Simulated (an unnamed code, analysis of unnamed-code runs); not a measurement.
# RbIO3 (R3m), nudged elastic band: V_O hop (3.2 Å) (q = +2), part 4 of 4

Aim: the barrier of one jump in RbIO3 (R3m) at charge +2: V_O hop (3.2 Å). The model is a cell of 40 host atoms with 1 O taken out; O is the atom that moves.

unnamed code; plane-wave PAW DFT, PBEsol; nudged elastic band between two relaxed defect structures at fixed charge in a uniform background.

So far. Step 2 (Relaxation of the start point, charge +2): Among the atoms that came to bonding distance: O37–I36 2.00 Å (from 2.67). Step 3 (Relaxation of the end point, charge +2): Among the atoms that came to bonding distance: O33–I31 2.00 Å (from 2.67).

## 4. Nudged elastic band, charge +2 (continued)

Track of the atom that was set to move:

| image | x (Å) | y (Å) | z (Å) | nearest neighbour | distance (Å) |
| --- | --- | --- | --- | --- | --- |
| 0 | 0.109 | -2.004 | 9.473 | I | 1.849 |
| 1 | 0.052 | -1.541 | 9.263 | I | 1.999 |
| 2 | 0.326 | -1.434 | 8.621 | I | 1.802 |
| 3 | 0.862 | -1.094 | 7.71 | I | 1.801 |
| 4 | 1.357 | -0.529 | 6.94 | I | 1.81 |

The band met its tolerance of 0.05 eV/Å after 20 iterations, with image 1 on top (the start counts as 0). O38, which moves farthest between the ends, has 1 I at 1.85 Å nearest at the start and 1 I at 2.00 Å at the top. The path has 2 maxima, and only the highest was climbed. In at least one step between neighbouring images a covalent bond changes partner or an atom goes far. The images sample such a step coarsely, so the top may lie higher.

## 5. Single point at the start point, PBEsol, denser k-mesh

Three single points on a mesh of more k-points (start, top, end) test the sampling. The start is shown; top and end are run alike.

This step: plane-wave PAW DFT, PBEsol; single point of a defect supercell on a structure of the PBEsol path.

Input file qp2.start.mesh/input.yaml:

```yaml
crystal:
  lattice:
    - [6.3097454, 3.64293324, 5.22176751]
    - [-6.3097454, 3.64293324, 5.22176751]
    - [0.0, -7.28586638, 5.22176758]
  atoms:
    - { symbol: Rb, position: [0.24494757, 0.25739737, 0.24522777] }
    - { symbol: I, position: [-0.00118711, 0.00395226, -0.00101207] }
[... 3 atom lines left out ...]
    - { symbol: Rb, position: [0.24494606, 0.26034407, 0.76653331] }
[... 8 atom lines left out ...]
    - { symbol: O, position: [0.29859422, 0.52145967, 0.01213542] }
[... 4 atom lines left out ...]
    - { symbol: O, position: [0.3109241, 0.53312395, 0.52839451] }
[... 2 atom lines left out ...]
    - { symbol: O, position: [0.5186642, 0.30048517, 0.02633639] }
[... 2 atom lines left out ...]
    - { symbol: Rb, position: [0.77056828, 0.26076786, 0.7707913] }
[... 1 atom line left out ...]
    - { symbol: O, position: [0.52074064, 0.02983493, 0.78585963] }
[... 2 atom lines left out ...]
    - { symbol: I, position: [0.50134882, 0.50171226, -0.00642807] }
[... 1 atom line left out ...]
    - { symbol: O, position: [0.5279979, 0.533323, 0.31120699] }
[... 2 atom lines left out ...]
    - { symbol: I, position: [0.51177436, 0.54530446, 0.51207315] }
    - { symbol: O, position: [0.54150819, 0.76385073, 0.54222143] }
    - { symbol: O, position: [0.52172121, 0.50438704, 0.78809337] }
    - { symbol: O, position: [0.78780743, 0.50454425, 0.52195482] }
total_charge: 2
basis:
  ecutwfc: 420
  xc_grid: 2
hamiltonian:
  xc: pbesol
kpoints:
  mp_grid: { grid: [2, 2, 2], shift: [0.5, 0.5, 0.5] }
scf:
  occupations: { method: fixed }
  max_iter: 80
output:
  forces: true
  eigenvalues: true
checkpoint:
  write: "../qp2.start.mesh.run"
  compress: false
  write_wavefunctions: false
  write_every: 100000
```

On the command line:

```sh
dft run input.yaml --threads 4 --pin off --max-ram 7536MiB --backend cpu --events-out ev --progress --plain --runs-dir out
```

Numbers of over 12 decimals in the logs are rounded to 6 here.

The log of the run:

```text
[...]
Crystal: 39 atoms, lattice volume = 720.165 Å³
Basis set: ecut = 420 eV, 14075 PW (Γ), exchange–correlation on 120×120×120 points (8 copies of the dense FFT grid, shifted against one another)
Bands: 211, of which v1, the nominal top of the filled ones, is band 172 counted from 1 (171 counted from 0)
Symmetry: 1 space group operations
[...]
k-points: 4 of 8 (time reversal used)
[...]
SCF iter   1: F=—  HF=-98086.413175 eV  |F-HF|=—  |Δ(HF+E_count)|=         —  Δρ=1.25e-2  dr2=2.05e0  ethr=1.77e-3  ⟨swp⟩=5.2  Hψ=3381  notcnv=0  defer=136
[...]
SCF iter   3: F=—  HF=-98085.724671 eV  |F-HF|=—  |Δ(HF+E_count)|=   1.24e-1  Δρ=3.25e-3  dr2=1.43e-1  ethr=1.34e-4  ⟨swp⟩=3.0  Hψ=1224  notcnv=0  defer=104
[...]
E sigma→0 (E₀):  -98085.690155 eV
Fermi energy:    5.372699 eV
[...]
--- Forces (eV/Å), atoms counted from 1 ---
  atom   1  Rb     0.00145680    -0.00063429    -0.00272533
  atom   2  I     -0.00253523     0.00094182    -0.03890528
  [... 3 atoms left out ...]
  atom   6  Rb     0.00443202     0.00188941    -0.00019101
  [... 13 atoms left out ...]
  atom  20  O     -0.01166690    -0.00366921     0.01403997
  [... 2 atoms left out ...]
  atom  23  O      0.01143742    -0.00465321     0.01262173
  [... 2 atoms left out ...]
  atom  26  Rb     0.00177297    -0.00075349    -0.00576317
  [... 4 atoms left out ...]
  atom  31  I     -0.00687338    -0.00836379    -0.02616316
  [... 1 atom left out ...]
  atom  33  O     -0.00274660     0.01382340     0.01517268
  [... 2 atoms left out ...]
  atom  36  I      0.00350596    -0.00349343    -0.03400281
  atom  37  O      0.00661058    -0.00254427     0.01884394
  atom  38  O      0.00842181     0.02215601     0.00786527
  atom  39  O     -0.01468223    -0.01774534     0.00792989
  max |Σ_I F_I| component: 5.39e-5 eV/Å
--- Band table (eV) ---
[...]
[... further k-points left out ...]
[key lines of the parts left out:]
SCF converged after 13 iterations
Free energy (F): -98085.690155 eV
```

It took 32 s on 4 threads of Arm Neoverse V2, shared host; peak memory 2.7 GiB; 2.1 min of CPU time.

Read from the output:

```
free energy : -98085.6902 eV
```

## 6. Barrier from single points, PBEsol, denser k-mesh

Analysis of the runs above: barrier from PBEsol single points on the PBEsol path.

It gives:

| Property | Result |
| --- | --- |
| barrier forward | 0.9089 eV |
| barrier backward | 0.9097 eV |
| end less start | -7.56e-4 eV |

This gives 0.909 eV against the band's 0.907 eV (backward 0.910 against 0.907 eV). This mesh holds only the band's own point and its sign variants, so it tests the average over those and no finer sampling.

## 7. Results

```
barrier forward                                   : 0.91 eV (in doubt, see below)
barrier backward                                  : 0.91 eV
end less start                                    : 0.00 eV
hop length                                        : 3.19 Å
band iterations, as the log counts them           : 20
barrier from single points, PBEsol, denser k-mesh : 0.91 eV (in doubt, see below)
```

In words: The top of the band lies 0.91 eV above the start and 0.91 eV above the end. The path has 2 maxima, and only the highest was climbed. In at least one step between neighbouring images a covalent bond changes partner or an atom goes far. The images sample such a step coarsely, so the top may lie higher. The order of the top as a saddle was not checked for all atoms, so a bent path could be lower. No image-charge correction is applied; it largely cancels along a path if the charge stays localised alike. Limits: one k-point off the zone centre stands for the whole zone; periodic copies of the defect are only 9.0 Å apart; spin–orbit coupling, which can matter with heavy atoms, is left out.

[Logs are printed without paths, hosts, clocks, repeated set-up lines and the standing remarks that a program may print on its own settings, such as how far it seeks lower states.]

[Hosts, paths, dates, database ids (printed as entryN), source tags and the programs' standing remarks are cut or masked in the printed files.]
